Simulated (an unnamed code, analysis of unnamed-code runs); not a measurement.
# Ba2ZnF6 (I4/mmm): K_Ba, q = 0, part 2 of 3

One charge state (0) of a substitutional impurity in Ba2ZnF6 (I4/mmm), run in a cell of 54 host atoms with 1 Ba taken out and 1 K put in.

unnamed code; plane-wave PAW DFT, PBEsol; relaxation and single points of a defect supercell.

So far: Starting point; Relaxation, PBEsol.

### Step 2. Relaxation, PBEsol (continued)

Level of this step: plane-wave PAW DFT, PBEsol; relaxation of all atoms of a defect supercell; PAW set soft_1 (unnamed code).

Relaxation path:

```
step  energy less that of the first step (eV)  largest force component (eV/Å)
   1                                   0.0000                          0.9891
   2                                  -0.0206                          1.3559
   3                                  -0.6092                          0.3500
   4                                  -0.6736                          0.1981
   5                                  -0.6990                          0.0530
   6                                  -0.7039                          0.0459
   7                                  -0.7095                          0.0107
   8                                  -0.7099                          0.0068
   9                                  -0.7099                          0.0059
```

The atoms that moved most (Å, from the sites as typed, ahead of the random displacement, the mean shift of all atoms taken out):

| atom | dx | dy | dz | length |
| --- | --- | --- | --- | --- |
| F15 | -0.042 | 0.574 | 0.092 | 0.583 |
| F18 | 0.431 | -0.001 | -0.330 | 0.543 |
| F36 | 0.291 | 0.000 | -0.455 | 0.540 |
| F42 | -0.034 | -0.504 | -0.127 | 0.521 |
| F9 | -0.342 | 0.002 | 0.293 | 0.451 |
| F45 | -0.270 | -0.003 | 0.206 | 0.340 |
| F4 | -0.178 | -0.230 | 0.020 | 0.292 |
| F14 | -0.126 | -0.244 | 0.070 | 0.284 |

The largest force component ends at 0.0059 eV/Å, within the tolerance of 0.01 eV/Å. The energy fell by 0.71 eV, counted from the randomly displaced start.

Neighbours of K38 at the end:

| atom | distance (Å) |
| --- | --- |
| F17 | 2.583 |
| F34 | 2.592 |
| F43 | 2.594 |
| F44 | 2.633 |
| F36 | 3.035 |
| F31 | 3.061 |
| F40 | 3.132 |
| F4 | 3.150 |
| F45 | 3.187 |

### Step 3. Levels and charges at this geometry

This run also reports how far each state near the gap is spread, and the spin density at the nuclei.

The input, q0_M1.point/input.yaml:

```yaml
crystal:
  checkpoint: "../q0_M1.relax_smeared.run"
  host: checkpoint
basis:
  ecutwfc: 420
  xc_grid: 2
hamiltonian:
  xc: pbesol
  pseudopotentials: { kind: paw, paw: { folder: soft_1 }, xc_functional: pbe }
kpoints:
  mp_grid: { grid: [1, 1, 1] }
magnetization:
  spin_polarized: true
  initial_magnetization: 1
  spin_locking: { lock_magnetization: hard }
scf:
  occupations: { method: fermi_dirac, width: 0.01 }
  max_iter: 80
output:
  forces: true
  eigenvalues: true
  charged_corrections:
    epsilon: [2.72, 2.72, 2.66]
    static_epsilon: [22.51, 22.51, 20.31]
    defect_position: [0.570675, 0.385366, 0.295829]
  eigenstates: { localisation: true }
  populations: true
  efg: {}
  band_densities: [{ bands: [v1, v1] }, { bands: [c1, c1] }]
  write_density: true
  write_potential: true
  volumetric_format: npy
  elf: true
checkpoint:
  read: "../q0_M1.relax_smeared.run"
  write: "../q0_M1.point.run"
  compress: false
  write_wavefunctions: false
  write_every: 100000
```

Run with:

```console
$ dft run input.yaml --threads 4 --pin off --max-ram 7536MiB --backend cpu --events-out ev --progress --plain --runs-dir out
```

Numbers of over 12 decimals in the logs are rounded to 6 here.

Output:

```text
[...]
crystal.checkpoint: the structure is that of <dir>, a `relax` run, at its step 9: its result, under pbesol at a charge of 0 e; 54 atoms read, 0 with a starting moment; crystal.structure_sha256 for this input is
Ba: output.efg is read without spin–orbit coupling, which moves field gradients at and beside such atoms by some per cent and up to a factor of two; PAW files take it under magnetization.noncollinear and magnetization.spin_orbit
[...]
Crystal: 54 atoms, lattice volume = 802.430 Å³
Basis set: ecut = 420 eV, 15695 PW (Γ), exchange–correlation on 120×180×120 points (8 copies of the dense FFT grid, shifted against one another)
Bands: 276, of which v1, the nominal top of the filled ones, is band 222 counted from 1 (221 counted from 0)
Symmetry: 1 space group operations
[...]
k-points: 1
[...]
Stability of the state it starts from, as read at its close in the collinear treatment: not read negative (Ritz values of 1 − χ₀K, real part plus size of imaginary part, from 1.0 to 1.1, by its mixing steps under no symmetry); [...]
Starting moments: Σ|m| = 1 μB on 54 of 54 sites; this step starts from the density that it was given
[...]
SCF iter   1: F=—  HF=-114583.171843 eV  |F-HF|=—  |Δ(HF+E_count)|=         —  Δρ=4.71e-7 (↑9.79e-8 ↓4.71e-7)  dr2=6.09e-9  dr2_m=3.63e-10  M=1.000 μB ∫|m|=1.113 μB  β_m=0.30  ethr=4.34e-12  ⟨swp⟩=3.0  Hψ=1360  notcnv=0
[...]
spin=Collinear: Kerker preconditioning applied to the charge; magnetization (m = ρ↑ − ρ↓) channel mixes plain (no charge-response kernel on spin).
SCF iter   2: F=—  HF=-114583.171843 eV  |F-HF|=—  |Δ(HF+E_count)|=  8.15e-10  Δρ=2.52e-6 (↑9.32e-8 ↓2.52e-6)  dr2=6.35e-8  dr2_m=1.13e-8  M=1.000 μB ∫|m|=1.113 μB  β_m=0.18  ethr=1.38e-12  ⟨swp⟩=6.0  Hψ=2279  notcnv=0  recentre
SCF iter   3: F=-114583.171843 eV  HF=-114583.171843 eV  |F-HF|=2.30e-9  |Δ(HF+E_count)|=  8.15e-10  Δρ=2.38e-7 (↑8.44e-8 ↓2.38e-7)  dr2=2.77e-9  dr2_m=8.40e-11  M=1.000 μB ∫|m|=1.113 μB  ethr=1.38e-12  ⟨swp⟩=5.5  Hψ=2277  notcnv=0
SCF 1 converged in 3 iterations: F = -114583.171843 eV  dr2 = 2.77e-9
[...]
SCF converged after 3 iterations
[...]
Magnetization: 1.0000 μB (222.0000 up, 221.0000 down)
Absolute magnetization: 1.1079 μB (∫|ρ↑−ρ↓|, with the PAW one-centre terms)
[...]
Per-site moments (μB) at R_I (Å): [(-6.733213389418237e-5, 1.041910), (-6.435906409417997e-5, 1.061257), (0.066046, 0.779988), [... 51 left out ...]
Free energy (F): -114583.171843 eV
[...]
Internal energy: -114583.157134 eV  (E = F + TS)
E sigma→0 (E₀):  -114583.164488 eV
Entropy (-TS):   -0.014709 eV (-0.272 meV/atom)
Fermi energy:    5.136608 (↑ 7.629250, ↓ 5.136608) eV
[...]
--- Forces (eV/Å), atoms counted from 1 ---
  atom   1  Ba     0.00114757     0.00003857    -0.00014701
  atom   2  Ba     0.00053821    -0.00212549     0.00091214
  [... 1 atom left out ...]
  atom   4  F      0.00074178     0.00034415    -0.00232827
  [... 12 atoms left out ...]
  atom  17  F     -0.00060195     0.00295031     0.00092302
  [... 13 atoms left out ...]
  atom  31  F      0.00012673    -0.00059508    -0.00188906
  [... 2 atoms left out ...]
  atom  34  F     -0.00003086    -0.00011510     0.00174775
  [... 1 atom left out ...]
  atom  36  F     -0.00162656     0.00062911    -0.00037118
  [... 1 atom left out ...]
  atom  38  K      0.00083406    -0.00067445    -0.00074203
  [... 1 atom left out ...]
  atom  40  F      0.00126072    -0.00082436    -0.00226221
  [... 2 atoms left out ...]
  atom  43  F      0.00590515     0.00005652     0.00048594
  atom  44  F     -0.00153168    -0.00193654     0.00075049
  atom  45  F      0.00116974    -0.00022873     0.00107515
  [... 9 atoms left out ...]
  max |Σ_I F_I| component: 3.49e-6 eV/Å
--- PAW observables at the nuclei: V_zz in 10²¹ V/m², potentials from the cell's mean, atoms counted from 1 ---
  [... 6 lines on atoms farther from the defect left out ...]
  atom   4  F  V_zz =    +7.956290   η = 0.1408   by run symmetry: allowed
            electrostatic potential = -739.596833 V   contact ρ = 3116.848904 e/Å³   contact ρ_s (e/Å³): all electrons +0.021027, valence +0.095700
  [... 24 lines on atoms farther from the defect left out ...]
  atom  17  F  V_zz =    -0.920776   η = 0.6228   by run symmetry: allowed
[...]
atom  31  F  V_zz =    +7.629728   η = 0.1361   by run symmetry: allowed
[...]
atom  34  F  V_zz =    +1.401734   η = 0.8067   by run symmetry: allowed
[...]
atom  36  F  V_zz =   +10.394672   η = 0.1048   by run symmetry: allowed
[...]
atom  38  K  V_zz =    -0.346741   η = 0.7106   by run symmetry: allowed
[...]
atom  40  F  V_zz =    +7.755199   η = 0.1295   by run symmetry: allowed
[...]
atom  43  F  V_zz =    +1.378588   η = 0.9008   by run symmetry: allowed
[...]
atom  44  F  V_zz =    -1.243867   η = 0.9839   by run symmetry: allowed
[...]
atom  45  F  V_zz =   +10.462836   η = 0.1437   by run symmetry: allowed
[...]
--- Band table (eV) ---
[...]
--- Löwdin populations: 54 sites ---
  site symbol       q [e]    m [muB]
     0     Ba      8.2072    -0.0002
     1     Ba      8.2211    -0.0002
  [... 1 atom left out ...]
     3      F      7.7024     0.0443
  [... 12 atoms left out ...]
    16      F      7.7665     0.0125
  [... 13 atoms left out ...]
    30      F      7.7063     0.0399
  [... 2 atoms left out ...]
    33      F      7.7722     0.0032
  [... 1 atom left out ...]
    35      F      7.7166     0.0367
  [... 1 atom left out ...]
    37      K      8.2292    -0.0003
  [... 1 atom left out ...]
    39      F      7.7060     0.0393
  [... 2 atoms left out ...]
    42      F      7.7729     0.0034
    43      F      7.7720     0.0039
    44      F      7.7132     0.0410
  [... 9 atoms left out ...]
  spilling = 0.007511 (of n_electrons = 443.000000)
--- Band densities, each state counted as filled ---
  window                                       electrons  max residual (eV)  cut levels
  bands: [v1, v1]                    1.000000 + 1.000000             1.1e-8           0
  bands: [c1, c1]                    1.000000 + 1.000000             1.1e-6           0
```

Run time: 29 s. Hardware: 4 threads of Arm Neoverse N1, shared host; peak memory 1.5 GiB.

From eigenstates.tsv, first k-point; energies on the run's zero. The participation number counts the atoms that a state is spread over, of 54; bands count from 0.

| spin | band | energy (eV) | occupation | participation | largest share on | share |
| --- | --- | --- | --- | --- | --- | --- |
| down | 216 | 4.663 | 1.00 | 12.1 | Zn48 | 0.14 |
| down | 217 | 4.884 | 1.00 | 18.3 | Zn39 | 0.10 |
| down | 218 | 4.950 | 1.00 | 16.5 | Zn48 | 0.12 |
| down | 219 | 5.098 | 0.98 | 22.3 | Zn21 | 0.08 |
| down | 220 | 5.134 | 0.57 | 18.7 | Zn21 | 0.09 |
| down | 221 | 5.138 | 0.45 | 18.2 | Zn3 | 0.11 |
| down | 222 | 10.259 | 0.00 | 36.7 | Zn12 | 0.05 |
| down | 223 | 11.608 | 0.00 | 27.0 | Zn21 | 0.08 |
| down | 224 | 11.678 | 0.00 | 26.8 | Zn30 | 0.08 |
| down | 225 | 12.221 | 0.00 | 29.7 | Ba19 | 0.07 |
| down | 226 | 12.277 | 0.00 | 37.3 | Zn21 | 0.05 |
| up | 216 | 4.617 | 1.00 | 12.0 | Zn48 | 0.14 |
| up | 217 | 4.792 | 1.00 | 18.9 | Zn39 | 0.09 |
| up | 218 | 4.870 | 1.00 | 16.7 | Zn21 | 0.12 |
| up | 219 | 4.958 | 1.00 | 20.3 | Zn30 | 0.09 |
| up | 220 | 4.990 | 1.00 | 17.8 | Zn12 | 0.10 |
| up | 221 | 5.018 | 1.00 | 11.4 | Zn21 | 0.15 |
| up | 222 | 10.240 | 0.00 | 36.4 | Zn12 | 0.05 |
| up | 223 | 11.592 | 0.00 | 26.7 | Zn21 | 0.08 |
| up | 224 | 11.658 | 0.00 | 26.6 | Zn30 | 0.08 |
| up | 225 | 12.221 | 0.00 | 29.9 | Ba19 | 0.07 |
| up | 226 | 12.247 | 0.00 | 37.7 | Zn21 | 0.05 |

Löwdin populations of the atoms near the centre, and their excess over far atoms of the same element, which can also hold differences between inequivalent host sites (the log counts sites from 0):

| atom | distance from the centre (Å) | electrons | excess |
| --- | --- | --- | --- |
| K38 | 0.17 | 8.229 | - |
| F17 | 2.62 | 7.766 | 0.030 |
| F43 | 2.64 | 7.773 | 0.036 |
| F34 | 2.72 | 7.772 | 0.036 |
| F44 | 2.77 | 7.772 | 0.035 |
| F36 | 2.94 | 7.717 | -0.020 |
| F45 | 3.05 | 7.713 | -0.024 |
| F31 | 3.11 | 7.706 | -0.030 |

The largest moments in the atoms' spheres: Zn12 0.07, Zn3 0.07, Zn39 0.06, Zn30 0.06, Zn21 0.05, Zn48 0.05 μB.

Contact couplings A = (2/3) μ0 ge μB gN μN ρs / (2S h), for each element's most abundant magnetic isotope:

| atom | isotope | distance from the centre (Å) | contact spin density (e/Å³) | A (MHz) |
| --- | --- | --- | --- | --- |
| F5 | 19F | 5.14 | 0.0259 | 16.2 |
| F32 | 19F | 5.19 | 0.0239 | 14.9 |
| F14 | 19F | 5.00 | 0.0231 | 14.4 |
| F41 | 19F | 3.69 | 0.0230 | 14.3 |
| Zn3 | 67Zn | 3.72 | -0.344 | -14.3 |
| Zn12 | 67Zn | 3.71 | -0.343 | -14.2 |
| Zn39 | 67Zn | 3.74 | -0.336 | -13.9 |
| F13 | 19F | 3.13 | 0.0220 | 13.7 |
| Zn30 | 67Zn | 3.75 | -0.325 | -13.5 |
| F4 | 19F | 3.12 | 0.0210 | 13.1 |

Spin density in the ab plane at fractional z = 0.296, through the centre, with atoms of Ba and K and F within 0.45 Å of it.

Ten even steps from '_' (-0.01 × 1e-2 e/Å³) to '@' (4.23 × 1e-2 e/Å³), each cell a mean:
```
______________________________________________
______________..______________________..______
____________::%%==__________________**##..____
______________::..__________________::::______
______________________________________________
______________________________________________
______________________________________________
______________________________________________
______________________________________________
____________::::______________________....____
__________..%%%%..__________________::@@**..__
____________....______________________::..____
______________________________________________
______________________________________________
______________________________________________
______________________________________________
______________________________________________
______________________________________..______
____________++@@::__________________--@@++____
____________==**::__________________..==::____
______________________________________________
______________________________________________
______________________________________________
______________________________________________
```
Columns run along a (8.2 Å), rows up along b (12.3 Å). Atoms in or near the plane, at fractional coordinates: Ba at (0.07, 0.05), Ba at (0.08, 0.38), Ba at (0.07, 0.72), Ba at (0.58, 0.05), K at (0.58, 0.38), Ba at (0.57, 0.71), F at (0.81, 0.87).

Valence density in the ab plane at fractional z = 0.296, through the centre, with atoms of Ba and K and F within 0.45 Å of it. It is the smooth field of the valence electrons, not physical close to the nuclei.

Values in e/Å³, 13 rows by 16 columns, each cell a mean:
```
0.4 0.5 0.3 0.1 0.3 0.4 0.2 0.1 0.3 0.4 0.3 0.1 0.3 0.4 0.2 0.2
0.0 0.1 0.1 0.2 1.3 2.8 0.9 0.1 0.0 0.0 0.1 0.2 1.6 2.9 0.8 0.1
0.6 0.7 0.5 0.2 0.2 0.3 0.2 0.2 0.6 0.7 0.4 0.2 0.2 0.3 0.2 0.2
1.1 0.8 1.2 0.5 0.1 0.0 0.1 0.8 1.1 0.8 1.2 0.5 0.1 0.0 0.1 0.8
0.8 0.9 0.7 0.2 0.2 0.2 0.1 0.3 0.8 0.9 0.7 0.2 0.1 0.1 0.2 0.3
0.1 0.1 0.1 0.5 2.1 1.9 0.3 0.1 0.1 0.1 0.0 0.1 0.6 2.3 1.4 0.2
0.3 0.3 0.2 0.2 0.5 0.4 0.1 0.0 0.1 0.2 0.1 0.1 0.2 0.7 0.5 0.2
1.1 1.0 1.1 0.4 0.1 0.0 0.0 0.3 1.9 2.9 1.7 0.3 0.0 0.0 0.1 0.7
1.1 1.0 1.0 0.3 0.1 0.0 0.0 0.3 1.6 2.5 1.4 0.2 0.0 0.0 0.1 0.6
0.1 0.2 0.1 0.2 0.7 0.8 0.2 0.0 0.1 0.1 0.1 0.1 0.4 1.1 0.6 0.1
0.1 0.1 0.1 0.3 1.7 2.2 0.5 0.1 0.1 0.1 0.1 0.1 0.8 2.3 1.1 0.2
1.0 1.0 0.9 0.3 0.1 0.1 0.1 0.5 1.0 1.0 0.9 0.3 0.1 0.1 0.1 0.4
1.1 0.9 1.2 0.5 0.1 0.0 0.1 0.7 1.2 0.9 1.2 0.5 0.1 0.0 0.1 0.7
```
Columns run along a (8.2 Å), rows up along b (12.3 Å). Atoms in or near the plane, at fractional coordinates: Ba at (0.07, 0.05), Ba at (0.08, 0.38), Ba at (0.07, 0.72), Ba at (0.58, 0.05), K at (0.58, 0.38), Ba at (0.57, 0.71), F at (0.81, 0.87).

Electrostatic potential energy in the ab plane at fractional z = 0.296, through the centre, with atoms of Ba and K and F within 0.45 Å of it. With pseudopotentials it is smooth inside the atoms' cores, unlike the true potential.

Ten even steps from '_' (-53 eV) to '@' (12 eV), each cell a mean:
```
##****##%%@@@@@@@@@@@@%%##**##%%@@@@@@@@@@@@%%
@@@@@@@@@@@@@@%%@@@@@@@@@@@@@@@@@@@@%%%%@@@@@@
@@@@@@@@@@@@##==++@@@@@@@@@@@@@@@@%%++==##@@@@
@@@@@@@@@@@@%%####@@@@@@@@@@@@@@@@@@####@@@@@@
######%%%%@@@@@@@@@@@@%%######%%@@@@@@@@@@@@%%
--....--##%%@@@@@@@@%%++::..--++%%@@@@@@@@%%**
..____..++%%@@@@@@%%##::______--##@@@@@@@@%%++
::....--**%%@@@@@@@@##==..__..==##@@@@@@@@%%**
##****##%%@@@@@@@@@@%%##**++**##@@@@@@@@@@@@%%
@@@@@@@@@@@@####@@@@@@@@@@@@@@@@@@@@@@%%%%@@@@
@@@@@@@@@@%%++++%%@@@@@@@@@@@@@@@@@@##++++@@@@
@@@@@@@@@@@@%%%%@@@@@@@@@@@@@@@@@@@@@@##%%@@@@
######%%@@@@@@@@@@@@@@@@@@%%%%@@@@@@@@@@@@@@%%
--..::==##%%@@@@@@@@@@%%++==++##@@@@@@@@@@%%##
..____..++%%@@@@@@@@%%**::::::++%%@@@@@@@@%%++
::....--**%%@@@@@@@@@@##==--==**@@@@@@@@@@%%**
##****##%%@@@@@@@@@@@@@@%%##%%@@@@@@@@@@@@@@%%
@@@@@@@@@@@@@@@@@@@@@@@@@@@@@@@@@@@@@@%%@@@@@@
@@@@@@@@@@@@**++##@@@@@@@@@@@@@@@@@@**==**@@@@
@@@@@@@@@@@@##**##@@@@@@@@@@@@@@@@@@%%**##@@@@
######%%@@@@@@@@@@@@@@%%##**##%%@@@@@@@@@@@@%%
--....==##%%@@@@@@@@%%++::..::++%%@@@@@@@@%%**
..____..++%%@@@@@@%%##::______--##@@@@@@@@%%++
::____--**%%@@@@@@@@##==....::++%%@@@@@@@@%%**
```
Columns run along a (8.2 Å; values clipped at the 3rd and 97th percentile), rows up along b (12.3 Å). Atoms in or near the plane, at fractional coordinates: Ba at (0.07, 0.05), Ba at (0.08, 0.38), Ba at (0.07, 0.72), Ba at (0.58, 0.05), K at (0.58, 0.38), Ba at (0.57, 0.71), F at (0.81, 0.87).

[end of part 2 of 3]

[Logs are printed without paths, hosts, clocks, repeated set-up lines and the standing remarks that a program may print on its own settings, such as how far it seeks lower states.]

[Hosts, paths, dates, database ids (printed as entryN), source tags and the programs' standing remarks are cut or masked in the printed files.]

[A defect's name tells the site on which it was built; relaxed atoms can leave that site.]

[For some hosts the program warned that the k-mesh of the response run may be too coarse for force constants and the static dielectric constant; such warnings are not shown here.]
